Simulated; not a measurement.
## λ, α²F and ρ(T) of MnSi (P2_13)

How good a conductor is MnSi (P2_13) when only phonons scatter, and how much computing does the answer need?

Main program and level: unnamed code; DFT PBE, scalar-relativistic, plane waves, PAW; PAW set soft_1.

The experiments to compare with:

For MnSi (high quality single crystalline plate about 100 micrometre thick, RRR about 100, literature value), “MnSi-nanostructures obtained from thin films: magnetotransport and Hall effect” (2017, arxiv:1706.04046) quotes earlier work: resistivity at 300 K (longitudinal resistivity at room temperature) 180 μΩ cm.

For MnSi (bulk crystal), “Helical magnetic order and Fermi surface nesting in non-centrosymmetric ScFeGe” (2020, arxiv:2009.14387) quotes earlier work: Sommerfeld coefficient γ (linear coefficient of specific heat, quoted for comparison) 32 mJ/(mol K²).

### 1. Starting point

It takes space group P2_13 (No. 198, cubic). The conventional cell has a = 4.548 Å, b = 4.548 Å, c = 4.548 Å, α = 90.00°, β = 90.00°, γ = 90.00°. Nearest to Mn lie 7 Si at 2.30 to 2.53 Å. Si has 7 Mn at 2.30 to 2.53 Å nearest. Farther neighbours are not listed.

### 2. Relaxing cell and atoms

Lattice constant and positions set the bands and the force constants, so the cell is relaxed first.

input.yaml

```yaml
crystal:
  lattice:
    - [4.548, 0.0, 0.0]
    - [0.0, 4.548, 0.0]
    - [0.0, 0.0, 4.548]
  atoms:
    - { symbol: Mn, position: [0.138, 0.138, 0.138], spin: 1.12 }
    - { symbol: Mn, position: [0.362, 0.862, 0.638], spin: 1.12 }
    - { symbol: Mn, position: [0.638, 0.362, 0.862], spin: 1.12 }
    - { symbol: Mn, position: [0.862, 0.638, 0.362], spin: 1.12 }
    - { symbol: Si, position: [0.846, 0.846, 0.846] }
    - { symbol: Si, position: [0.654, 0.154, 0.346] }
    - { symbol: Si, position: [0.346, 0.654, 0.154] }
    - { symbol: Si, position: [0.154, 0.346, 0.654] }
kpoints:
  mp_grid: { grid: [6, 6, 6] }
hamiltonian:
  xc: pbe
  pseudopotentials: { kind: paw, paw: { folder: soft_1 } }
scf:
  occupations: { method: gaussian, width: 0.1 }
output:
  forces: true
  stress: true
  eigenvalues: true
  populations: true
magnetization:
  spin_polarized: true
relax:
  adjacent_minimum: "off"
  f_tol: 0.005
  max_steps: 80
  cell: { stress_tol: 0.05 }
```

Command:

```bash
> dft run input.yaml --threads 4 --pin off --max-ram 20480MiB --backend cpu --events-out ev --progress --plain --runs-dir out
```

Numbers of over 12 decimals in the logs are rounded to 6 here.

The program printed:

```text
Engine: dft, aarch64-unknown-linux-gnu
Pseudopotentials: kind: paw
Pseudopotential: Mn, paw, valence charge 15, recommended cutoff 420 eV (normal), soft_1/Mn.paw
Pseudopotential: Si, paw, valence charge 4, recommended cutoff 420 eV (normal), soft_1/Si.paw
Functional definition: PBE
  parameter kappa = 0.804
  parameter beta = 0.066725
  exchange = pbe_x(kappa = kappa, mu = beta*pi^2/3)
  correlation = pbe_c(beta = beta)
Crystal: 8 atoms, lattice volume = 94.072 Å³
Basis set: ecut = 420 eV, 1839 PW (Γ), exchange–correlation on 64×64×64 points (8 copies of the dense FFT grid, shifted against one another)
Bands: 49, of which v1, the nominal top of the filled ones, is band 38 counted from 1 (37 counted from 0)
Symmetry: 12 space group operations
Space group: P213 (ITA 198), of the structure as read, at distance tolerance 4.5e-5 Å
Magnetic group: BNS 198.9 (UNI 1511), of the structure as read, at distance tolerance 4.5e-5 Å
k-points: 24 of 216 (time reversal used)
Non-local potential: Mn, projectors of the file, l = 0: 3, l = 1: 2, l = 2: 3, l = 3: 1
Non-local potential: Si, projectors of the file, l = 0: 2, l = 1: 2, l = 2: 1
PAW form: soft (Blöchl's): semilocal exchange-correlation on the pseudo side does not see the compensation charge
PAW one-centre angular grid: Mn, 590 points (default); XC on 64 Gauss nodes
PAW one-centre angular grid: Si, 110 points (default); XC on 64 Gauss nodes
Initial density: superposition of atomic densities (chi_scale 0.1, normalization cell)
Starting moments: Σ|m| = 4.48 μB on 4 of 8 sites
Initial wavefunctions: pseudopotential atomic-orbital guess
Functional: x = pbe(κ = 0.804, μ = 0.219515), c = pbe(β = 0.066725)
SCF iter   1: F=—  HF=-18140.420652 eV  |F-HF|=—  |Δ(HF+E_count)|=         —  Δρ=4.44e-2 (↑4.44e-2 ↓3.87e-2)  dr2=4.51e0  dr2_m=1.38e-1  M=3.869 μB ∫|m|=4.281 μB  β_m=0.30  ethr=3.10e-3  ⟨swp⟩=6.4  Hψ=8954  notcnv=0
Mixer restart at iter 1: flushing history
preconditioner: auto → Kerker (q_TF=auto, 2.633 Å⁻¹)  [metal: Δε(μ)=0.026 eV  Ē_g=6.530 eV  σ=0.100 eV  W_gap=0.15  n_scr=26 (ndim 8)  ℏωp=25.4 eV  f_vac=0.000  D(μ)=6.45/eV (n_scr^D=80)]
spin=Collinear: Kerker preconditioning applied to the charge; magnetization (m = ρ↑ − ρ↓) channel mixes plain (no charge-response kernel on spin).
SCF iter   2: F=—  HF=-18137.918238 eV  |F-HF|=—  |Δ(HF+E_count)|=    2.50e0  Δρ=2.20e-2 (↑2.20e-2 ↓1.77e-2)  dr2=9.20e-1  dr2_m=9.12e-2  M=3.974 μB ∫|m|=4.432 μB  β_m=0.34  ethr=3.10e-3  ⟨swp⟩=2.2  Hψ=3957  notcnv=0  defer=217
SCF iter   3: F=—  HF=-18139.525468 eV  |F-HF|=—  |Δ(HF+E_count)|=    1.61e0  Δρ=1.93e-2 (↑1.93e-2 ↓1.44e-2)  dr2=9.58e-1  dr2_m=5.07e-2  M=3.981 μB ∫|m|=4.482 μB  β_m=0.28  ethr=1.21e-3  ⟨swp⟩=2.0  Hψ=2639  notcnv=0  defer=217
SCF iter   4: F=—  HF=-18141.410819 eV  |F-HF|=—  |Δ(HF+E_count)|=    1.89e0  Δρ=1.20e-2 (↑1.20e-2 ↓9.48e-3)  dr2=4.72e-1  dr2_m=1.99e-2  M=3.969 μB ∫|m|=4.512 μB  β_m=0.61  ethr=1.21e-3  ⟨swp⟩=2.0  Hψ=3268  notcnv=0  defer=217
SCF iter   5: F=—  HF=-18142.188080 eV  |F-HF|=—  |Δ(HF+E_count)|=   7.77e-1  Δρ=4.40e-3 (↑4.40e-3 ↓3.85e-3)  dr2=3.73e-2  dr2_m=2.07e-4  M=3.939 μB ∫|m|=4.585 μB  β_m=0.80  ethr=6.21e-4  ⟨swp⟩=2.9  Hψ=4241  notcnv=0  defer=204
SCF iter   6: F=—  HF=-18142.241847 eV  |F-HF|=—  |Δ(HF+E_count)|=         —  Δρ=3.00e-3 (↑3.00e-3 ↓2.92e-3)  dr2=2.54e-2  dr2_m=1.36e-5  M=3.948 μB ∫|m|=4.594 μB  β_m=0.80  ethr=4.90e-5  ⟨swp⟩=2.0  Hψ=3139  notcnv=0  defer=204
Mixer restart at iter 6: flushing history
SCF iter   7: F=—  HF=-18142.254528 eV  |F-HF|=—  |Δ(HF+E_count)|=   1.27e-2  Δρ=2.70e-3 (↑2.70e-3 ↓1.52e-3)  dr2=1.03e-2  dr2_m=3.26e-4  M=3.964 μB ∫|m|=4.617 μB  β_m=0.64  ethr=3.34e-5  ⟨swp⟩=2.0  Hψ=4308  notcnv=0  defer=204
SCF iter   8: F=—  HF=-18142.249309 eV  |F-HF|=—  |Δ(HF+E_count)|=   5.22e-3  Δρ=6.78e-4 (↑4.46e-4 ↓6.78e-4)  dr2=1.23e-3  dr2_m=1.45e-5  M=3.958 μB ∫|m|=4.608 μB  β_m=0.71  ethr=1.35e-5  ⟨swp⟩=2.0  Hψ=4307  notcnv=0  defer=204
SCF iter   9: F=—  HF=-18142.249413 eV  |F-HF|=—  |Δ(HF+E_count)|=   1.04e-4  Δρ=1.72e-4 (↑1.72e-4 ↓7.42e-5)  dr2=2.13e-5  dr2_m=3.38e-6  M=3.960 μB ∫|m|=4.612 μB  β_m=0.86  ethr=1.62e-6  ⟨swp⟩=2.0  Hψ=3088  notcnv=0  defer=204
SCF iter  10: F=—  HF=-18142.249402 eV  |F-HF|=—  |Δ(HF+E_count)|=   1.13e-5  Δρ=6.18e-5 (↑6.18e-5 ↓2.67e-5)  dr2=2.28e-6  dr2_m=6.10e-7  M=3.960 μB ∫|m|=4.613 μB  β_m=0.93  ethr=2.81e-8  ⟨swp⟩=2.0  Hψ=3316  notcnv=0  defer=204
SCF iter  11: F=—  HF=-18142.249402 eV  |F-HF|=—  |Δ(HF+E_count)|=   1.44e-7  Δρ=6.13e-6 (↑4.03e-6 ↓6.13e-6)  dr2=5.57e-8  dr2_m=1.10e-8  M=3.960 μB ∫|m|=4.613 μB  β_m=0.95  ethr=3.00e-9  ⟨swp⟩=2.7  Hψ=4239  notcnv=0  defer=204
SCF iter  12: F=-18142.249402 eV  HF=-18142.249402 eV  |F-HF|=1.01e-8  |Δ(HF+E_count)|=   2.11e-8  Δρ=2.09e-6 (↑2.09e-6 ↓1.33e-6)  dr2=1.08e-8  dr2_m=1.57e-10  M=3.960 μB ∫|m|=4.613 μB  ethr=7.32e-11  ⟨swp⟩=7.9  Hψ=9228  notcnv=0
SCF 1 converged in 12 iterations: F = -18142.249402 eV  dr2 = 1.08e-8
  greatest PAW one-centre occupation: 1.000 electrons in one spin orbital (limit 2), on the Mn atom at site 3 (counted from 0), in its partial waves of l = 1
relax step   1: F+E_penalty+E_count = -18142.24940193 eV  Δ(F+E_penalty+E_count) = +0.000e0 eV  max|allowed force component| = 1.442e-1 eV/Å  Δτ_max = 0.0000 Å  P = -4.336 GPa  Ω = 94.072 Å³  (12 SCF iters, dr2 threshold 1.00e-7 eV, accepted)
Crystal: 8 atoms, lattice volume = 92.829 Å³
Initial density: handed on by an earlier stage of this run
Starting moments: Σ|m| = 4.48 μB on 4 of 8 sites; this step starts from the density that it was given
Initial wavefunctions: those handed on with the density
iter 1 solved again at ethr=1.18e-5 eV; its pass at ethr=3.10e-3 eV (dr2=8.95e-3 eV) is discarded
SCF iter   1: F=—  HF=-18142.279312 eV  |F-HF|=—  |Δ(HF+E_count)|=         —  Δρ=2.49e-3 (↑2.49e-3 ↓9.66e-4)  dr2=8.92e-3  dr2_m=7.49e-4  M=3.936 μB ∫|m|=4.561 μB  β_m=0.65  ethr=1.18e-5  ⟨swp⟩=1.0  Hψ=10157  notcnv=0
preconditioner: auto → Kerker (q_TF=auto, 2.134 Å⁻¹)  [metal: Δε(μ)=0.016 eV  Ē_g=6.051 eV  σ=0.100 eV  W_gap=0.09  n_scr=18 (ndim 8)  ℏωp=25.6 eV  f_vac=0.000  D(μ)=5.90/eV (n_scr^D=56)]
spin=Collinear: Kerker preconditioning applied to the charge; magnetization (m = ρ↑ − ρ↓) channel mixes plain (no charge-response kernel on spin).
SCF iter   2: F=—  HF=-18142.272184 eV  |F-HF|=—  |Δ(HF+E_count)|=   7.13e-3  Δρ=1.27e-3 (↑1.27e-3 ↓1.20e-3)  dr2=3.38e-3  dr2_m=3.04e-5  M=3.947 μB ∫|m|=4.571 μB  β_m=0.37  ethr=1.17e-5  ⟨swp⟩=2.0  Hψ=4337  notcnv=0
[...]
iter 1 solved again at ethr=1.12e-7 eV; its pass at ethr=3.10e-3 eV (dr2=8.49e-5 eV) is discarded
SCF iter   1: F=—  HF=-18142.282218 eV  |F-HF|=—  |Δ(HF+E_count)|=         —  Δρ=3.20e-5 (↑2.97e-5 ↓3.20e-5)  dr2=2.13e-6  dr2_m=4.00e-9  M=3.905 μB ∫|m|=4.507 μB  β_m=0.65  ethr=1.12e-7  ⟨swp⟩=3.0  Hψ=15044  notcnv=0
preconditioner: auto → Kerker (q_TF=auto, 2.134 Å⁻¹)  [metal: Δε(μ)=0.011 eV  Ē_g=6.075 eV  σ=0.100 eV  W_gap=0.06  n_scr=18 (ndim 8)  ℏωp=25.6 eV  f_vac=0.000  D(μ)=6.11/eV (n_scr^D=80)]
spin=Collinear: Kerker preconditioning applied to the charge; magnetization (m = ρ↑ − ρ↓) channel mixes plain (no charge-response kernel on spin).
SCF iter   2: F=—  HF=-18142.282234 eV  |F-HF|=—  |Δ(HF+E_count)|=   1.53e-5  Δρ=1.02e-5 (↑9.81e-6 ↓1.02e-5)  dr2=5.41e-8  dr2_m=3.78e-9  M=3.905 μB ∫|m|=4.507 μB  β_m=0.56  ethr=2.80e-9  ⟨swp⟩=2.0  Hψ=3229  notcnv=0
SCF iter   3: F=—  HF=-18142.282235 eV  |F-HF|=—  |Δ(HF+E_count)|=   7.76e-7  Δρ=4.12e-6 (↑4.06e-6 ↓4.12e-6)  dr2=9.63e-9  dr2_m=3.39e-9  M=3.905 μB ∫|m|=4.507 μB  β_m=0.55  ethr=7.12e-11  ⟨swp⟩=2.0  Hψ=4198  notcnv=0
SCF iter   4: F=—  HF=-18142.282235 eV  |F-HF|=—  |Δ(HF+E_count)|=   2.47e-7  Δρ=5.18e-6 (↑2.75e-6 ↓5.18e-6)  dr2=5.25e-8  dr2_m=2.03e-9  M=3.905 μB ∫|m|=4.507 μB  β_m=0.78  ethr=1.27e-11  ⟨swp⟩=2.2  Hψ=3311  notcnv=0  recentre
SCF iter   5: F=—  HF=-18142.282235 eV  |F-HF|=—  |Δ(HF+E_count)|=   2.10e-7  Δρ=5.07e-6 (↑2.43e-6 ↓5.07e-6)  dr2=5.83e-8  dr2_m=2.12e-9  M=3.905 μB ∫|m|=4.507 μB  β_m=0.89  ethr=1.27e-11  ⟨swp⟩=2.0  Hψ=3421  notcnv=0
SCF iter   6: F=—  HF=-18142.282235 eV  |F-HF|=—  |Δ(HF+E_count)|=   2.46e-7  Δρ=4.14e-7 (↑4.14e-7 ↓3.38e-7)  dr2=5.83e-11  dr2_m=5.45e-11  M=3.905 μB ∫|m|=4.507 μB  β_m=0.86  ethr=1.27e-11  ⟨swp⟩=3.0  Hψ=4788  notcnv=0
SCF iter   7: F=—  HF=-18142.282235 eV  |F-HF|=—  |Δ(HF+E_count)|=   2.22e-9  Δρ=2.10e-7 (↑2.10e-7 ↓7.23e-8)  dr2=5.15e-11  dr2_m=5.55e-12  M=3.905 μB ∫|m|=4.507 μB  β_m=0.93  ethr=1.00e-12  ⟨swp⟩=2.0  Hψ=3421  notcnv=0
SCF iter   8: F=—  HF=-18142.282235 eV  |F-HF|=—  |Δ(HF+E_count)|=  1.09e-11  Δρ=1.60e-7 (↑1.60e-7 ↓1.56e-7)  dr2=9.94e-11  dr2_m=5.83e-14  M=3.905 μB ∫|m|=4.507 μB  β_m=0.97  ethr=1.00e-12  ⟨swp⟩=1.0  Hψ=2352  notcnv=0
SCF iter   9: F=-18142.282235 eV  HF=-18142.282235 eV  |F-HF|=0.00e0  |Δ(HF+E_count)|=  1.46e-11  Δρ=4.07e-9 (↑4.07e-9 ↓1.40e-9)  dr2=2.31e-14  dr2_m=2.21e-15  M=3.905 μB ∫|m|=4.507 μB  ethr=1.00e-12  ⟨swp⟩=2.0  Hψ=6343  notcnv=0
SCF 5 converged in 9 iterations: F = -18142.282235 eV  dr2 = 2.31e-14
  greatest PAW one-centre occupation: 1.000 electrons in one spin orbital (limit 2), on the Mn atom at site 2 (counted from 0), in its partial waves of l = 1
relax step   5: F+E_penalty+E_count = -18142.28223524 eV  Δ(F+E_penalty+E_count) = +2.529e-3 eV  max|allowed force component| = 9.062e-4 eV/Å  Δτ_max = 0.0000 Å  P = -0.002 GPa  Ω = 92.244 Å³  stress off target by 1.70e-3 GPa  SCF on the basis re-selected at this cell (its energy is not comparable with the rows above)  (9 SCF iters)
basis re-selected at this cell: Δ(F+E_penalty+E_count) = +2.529e-3 eV, ΔP = -0.007 GPa vs the last step (what re-selecting the basis moved, of the pressure what is left beyond the Pulay correction that the steps carried, after the strain that the cell walked since its last selection, with what the two solves' SCF thresholds leave and, on support functions, any second-order correction that the steps lacked; it is no m [...]
an SCF from ferrimagnetic starting moments (-2.00, 2.00, 2.00, 2.00, 0.00, 0.00, 0.00, 0.00 Bohr magnetons, atom by atom) was not made, so that it is not known whether that order lies lower: the deck asks for what bars it, or types moments that do (magnetization.spin_polarized, in the input reference, names some of the keys), or the run goes by scf.lower_state_search: light, the default, which as a rule tries one only behind a close that has lost an order of both signs, or on which an open d or half-filled 4f shell of a PAW file has lost a moment that was set nearer to Hund's than to what is left; [rest of the remark cut]
SCF converged after 9 iterations
Magnetization: 3.9046 μB (39.9523 up, 36.0477 down)
Absolute magnetization: 4.5073 μB (∫|ρ↑−ρ↓|, with the PAW one-centre terms)
Spin contamination: 0.0671 ħ² per cell (⟨S²⟩ above its minimum at these occupations)
Per-site moments (μB) at R_I (Å): [(0.982953, 0.940172), (0.982953, 0.940172), (0.982953, 0.940172), (0.982953, 0.940172), (-0.037853, 0.940172), (-0.037853, 0.940172), (-0.037853, 0.940172), (-0.037853, 0.940172)]
Free energy (F): -18142.282235 eV
Harris-Foulkes:  -18142.282235 eV  (|F-HF|=0.00e0)
Internal energy: -18142.251654 eV  (E = F + TS)
E sigma→0 (E₀):  -18142.266945 eV
Entropy (-TS):   -0.030581 eV (-3.823 meV/atom)
Fermi energy:    15.980037 eV
--- Per-component energies (eV) ---
  E_band       = -724.707196
  E_kinetic    = 1470.720273
  E_local      = -9442.098694  (includes V_loc(G=0)·N_el)
  E_nonlocal   = 1911.892270
  E_hartree    = 3755.096011
  E_xc         = -677.907652
  E_vxc        = -770.373283  (∫ρ·V_xc dr)
  E_paw        = -7353.185148  (= ΣΔE_a)
  E_vpaw       = -1405.040344  (= ΣTr[D̂ρ^β])
  E_aug_tail   = 0.000543  (compensation charges beyond the density's cutoff)
  E_ewald      = -7806.769256
  E_smearing   = -0.030581  (= −TS)
  E_closure    = -0.000000  (closes the sum)
  Σ components = -18142.282235   (vs F -18142.282235, Δ=0.00e0)
--- Forces (eV/Å), atoms counted from 1 ---
  atom   1  Mn     0.00001493     0.00001493     0.00001493
  atom   2  Mn    -0.00001493    -0.00001493     0.00001493
  atom   3  Mn     0.00001493    -0.00001493    -0.00001493
  atom   4  Mn    -0.00001493     0.00001493    -0.00001493
  atom   5  Si    -0.00090623    -0.00090623    -0.00090623
  atom   6  Si     0.00090623     0.00090623    -0.00090623
  atom   7  Si    -0.00090623     0.00090623     0.00090623
  atom   8  Si     0.00090623    -0.00090623     0.00090623
  max |Σ_I F_I| component: 9.26e-17 eV/Å
--- Stress (GPa, compression-positive) ---
       -0.001704       0.000000      -0.000000
        0.000000      -0.001704      -0.000000
       -0.000000      -0.000000      -0.001704
  P = ⅓ Tr σ = -0.0017 GPa (-0.017 kbar)
--- Band table (eV; the first three rows and the last of 48) ---
  k-point 0 ↑: bands = [... 34 lower, 14.0551, 15.6150, 15.6150, 15.6150, 15.6806, 15.6806, 16.7710, 16.7710, ... 7 higher]
  k-point 1 ↑: bands = [... 34 lower, 14.3106, 15.3682, 15.4176, 15.6271, 15.6872, 15.9119, 16.4995, 16.7011, ... 7 higher]
  k-point 2 ↑: bands = [... 34 lower, 14.3929, 14.9832, 15.3385, 15.4922, 15.7367, 15.9721, 16.2949, 16.5081, ... 7 higher]
  k-point 23 ↓: bands = [... 34 lower, 16.0450, 16.0450, 16.2179, 16.2179, 16.2179, 16.2179, 17.2621, 17.2621, ... 7 higher]
--- Relaxed structure (4 steps of the walk, 4 accepted, 1 SCFs on fresh bases) ---
  F+E_penalty+E_count = -18142.28223524 eV   max|allowed force component| = 9.062e-4 eV/Å   (the final SCF, on the basis selected at the relaxed cell)
  cell:  # Å, volume = 92.2435 Å³
    - [4.518337, 0, 0]
    - [0, 4.518337, 0]
    - [0, 0, 4.518337]
  atoms:
    - { symbol: Mn, position: [0.136416, 0.136416, 0.136416] }
    - { symbol: Mn, position: [0.363584, 0.863584, 0.636416] }
    - { symbol: Mn, position: [0.636416, 0.363584, 0.863584] }
    - { symbol: Mn, position: [0.863584, 0.636416, 0.363584] }
    - { symbol: Si, position: [0.845180, 0.845180, 0.845180] }
    - { symbol: Si, position: [0.654820, 0.154820, 0.345180] }
    - { symbol: Si, position: [0.345180, 0.654820, 0.154820] }
    - { symbol: Si, position: [0.154820, 0.345180, 0.654820] }
--- Löwdin populations: 8 sites ---
  site symbol       q [e]    m [muB]
     0     Mn     14.5903     1.0751
     1     Mn     14.5903     1.0751
     2     Mn     14.5903     1.0751
     3     Mn     14.5903     1.0751
     4     Si      4.1635    -0.0964
     5     Si      4.1635    -0.0964
     6     Si      4.1635    -0.0964
     7     Si      4.1635    -0.0964
  spilling = 0.012959 (of n_electrons = 76.000000)
```

Wall time 34 s (4 threads of Arm Neoverse V2, shared host); peak memory 0.49 GiB; 2.2 min of CPU time.

Step by step:

```tsv
step	energy less that of the first step (eV)	largest force component (eV/Å)	pressure (GPa)	volume (Å³)
1	0.0000	0.1442	-4.34	94.07
2	-0.0298	0.0706	-1.51	92.83
3	-0.0354	0.0038	0.08	92.21
4	-0.0354	0.0009	0.01	92.24
5*	-0.0328	0.0009	0.00	92.24
```

Relaxation steps marked * repeat the geometry before them on a plane-wave basis chosen anew for their cell, so energy and pressure can jump there.

Forces are held to the 12 operations that the run works with; a distortion that breaks them can't arise in this run.

```tsv
conventional cell, symmetrised	before	after	change
a (Å)	4.548	4.518	-0.7 %
b (Å)	4.548	4.518	-0.7 %
c (Å)	4.548	4.518	-0.7 %
volume (Å³/atom)	11.76	11.53	-1.9 %
```

The atoms that moved most (Å, as changes of fractional coordinates times the final cell):

```tsv
atom	dx	dy	dz	length
Mn2	0.007	0.007	-0.007	0.012
Mn3	-0.007	0.007	0.007	0.012
Mn4	0.007	-0.007	0.007	0.012
Mn1	-0.007	-0.007	-0.007	0.012
Si6	0.004	0.004	-0.004	0.006
Si7	-0.004	0.004	0.004	0.006
Si8	0.004	-0.004	0.004	0.006
Si5	-0.004	-0.004	-0.004	0.006
```

This step gave:

* magnetization: 3.905 μB
* absolute magnetization: 4.507 μB
* site moments: 0.9830, 0.9830, 0.9830, 0.9830, -0.03785, -0.03785, -0.03785, -0.03785 μB
* pressure: -0.001704 GPa
* volume per atom: 11.53 Å³/atom
* metallic on mesh: yes
* gap on the k-mesh: 0 eV

The largest force is now 9.1e-4 eV/Å and the largest stress component 0.0017 GPa.

### 3. Relaxing tightly for phonons

Residual forces and stress shift phonon frequencies, so the cell is relaxed again, with tight thresholds and the mesh and smearing of this input.

input.yaml, the sections that differ from step 2:

```yaml
crystal:
  lattice:
    - [4.5183373981, 0.0, 0.0]
    - [0.0, 4.5183373981, 0.0]
    - [0.0, 0.0, 4.5183373981]
  atoms:
    - { symbol: Mn, position: [0.1364155433, 0.1364155433, 0.1364155433], spin: 1.08 }
    - { symbol: Mn, position: [0.3635844567, 0.8635844567, 0.6364155433], spin: 1.08 }
    - { symbol: Mn, position: [0.6364155433, 0.3635844567, 0.8635844567], spin: 1.08 }
    - { symbol: Mn, position: [0.8635844567, 0.6364155433, 0.3635844567], spin: 1.08 }
    - { symbol: Si, position: [0.8451800908, 0.8451800908, 0.8451800908] }
    - { symbol: Si, position: [0.6548199092, 0.1548199092, 0.3451800908] }
    - { symbol: Si, position: [0.3451800908, 0.6548199092, 0.1548199092] }
    - { symbol: Si, position: [0.1548199092, 0.3451800908, 0.6548199092] }
scf:
  occupations: { method: gaussian, width: 0.15 }
relax:
  adjacent_minimum: "off"
  f_tol: 0.001
  max_steps: 60
  cell: { stress_tol: 0.01 }
# kpoints, hamiltonian, output, magnetization: as in step 2
```

The program printed:

```text
[the first part of the log is left out]
        0.000000       0.000000       0.000228
  P = ⅓ Tr σ = 0.0002 GPa (0.002 kbar)
--- Band table (eV; the first three rows and the last of 48) ---
[...]
--- Relaxed structure (3 steps of the walk, 3 accepted, 1 SCFs on fresh bases) ---
[...]
cell:  # Å, volume = 92.2087 Å³
    - [4.517768, 0, 0]
    - [0, 4.517768, 0]
    - [0, 0, 4.517768]
  atoms:
    - { symbol: Mn, position: [0.136434, 0.136434, 0.136434] }
[...]
- { symbol: Si, position: [0.654836, 0.154836, 0.345164] }
    - { symbol: Si, position: [0.345164, 0.654836, 0.154836] }
    - { symbol: Si, position: [0.154836, 0.345164, 0.654836] }
--- Löwdin populations: 8 sites ---
  site symbol       q [e]    m [muB]
     0     Mn     14.5915     1.0569
     1     Mn     14.5915     1.0569
     2     Mn     14.5915     1.0569
     3     Mn     14.5915     1.0569
     4     Si      4.1625    -0.0958
     5     Si      4.1625    -0.0958
     6     Si      4.1625    -0.0958
     7     Si      4.1625    -0.0958
  spilling = 0.012945 (of n_electrons = 76.000000)
```

Run time: 27 s. Hardware: 4 threads; peak memory 0.49 GiB; 1.8 min of CPU time.

Little changed from the start: no atom moved by 0.005 Å and no cell edge by 0.1 %.

Numbers from this step:

```yaml
magnetization: 3.833 μB
absolute_magnetization: 4.431 μB
site_moments: 0.9661, 0.9661, 0.9661, 0.9661, -0.03755, -0.03755, -0.03755, -0.03755 μB
pressure: 2.28e-4 GPa
```

The largest force is now 9.7e-5 eV/Å and the largest stress component 2.3e-4 GPa, small enough for phonons.

[end of part 1 of 4]

[Logs are printed without paths, hosts, clocks, repeated set-up lines and the standing remarks that a program may print on its own settings, such as how far it seeks lower states.]

[Hosts, paths, dates, database ids (printed as entryN), source tags and the programs' standing remarks are cut or masked in the printed files.]
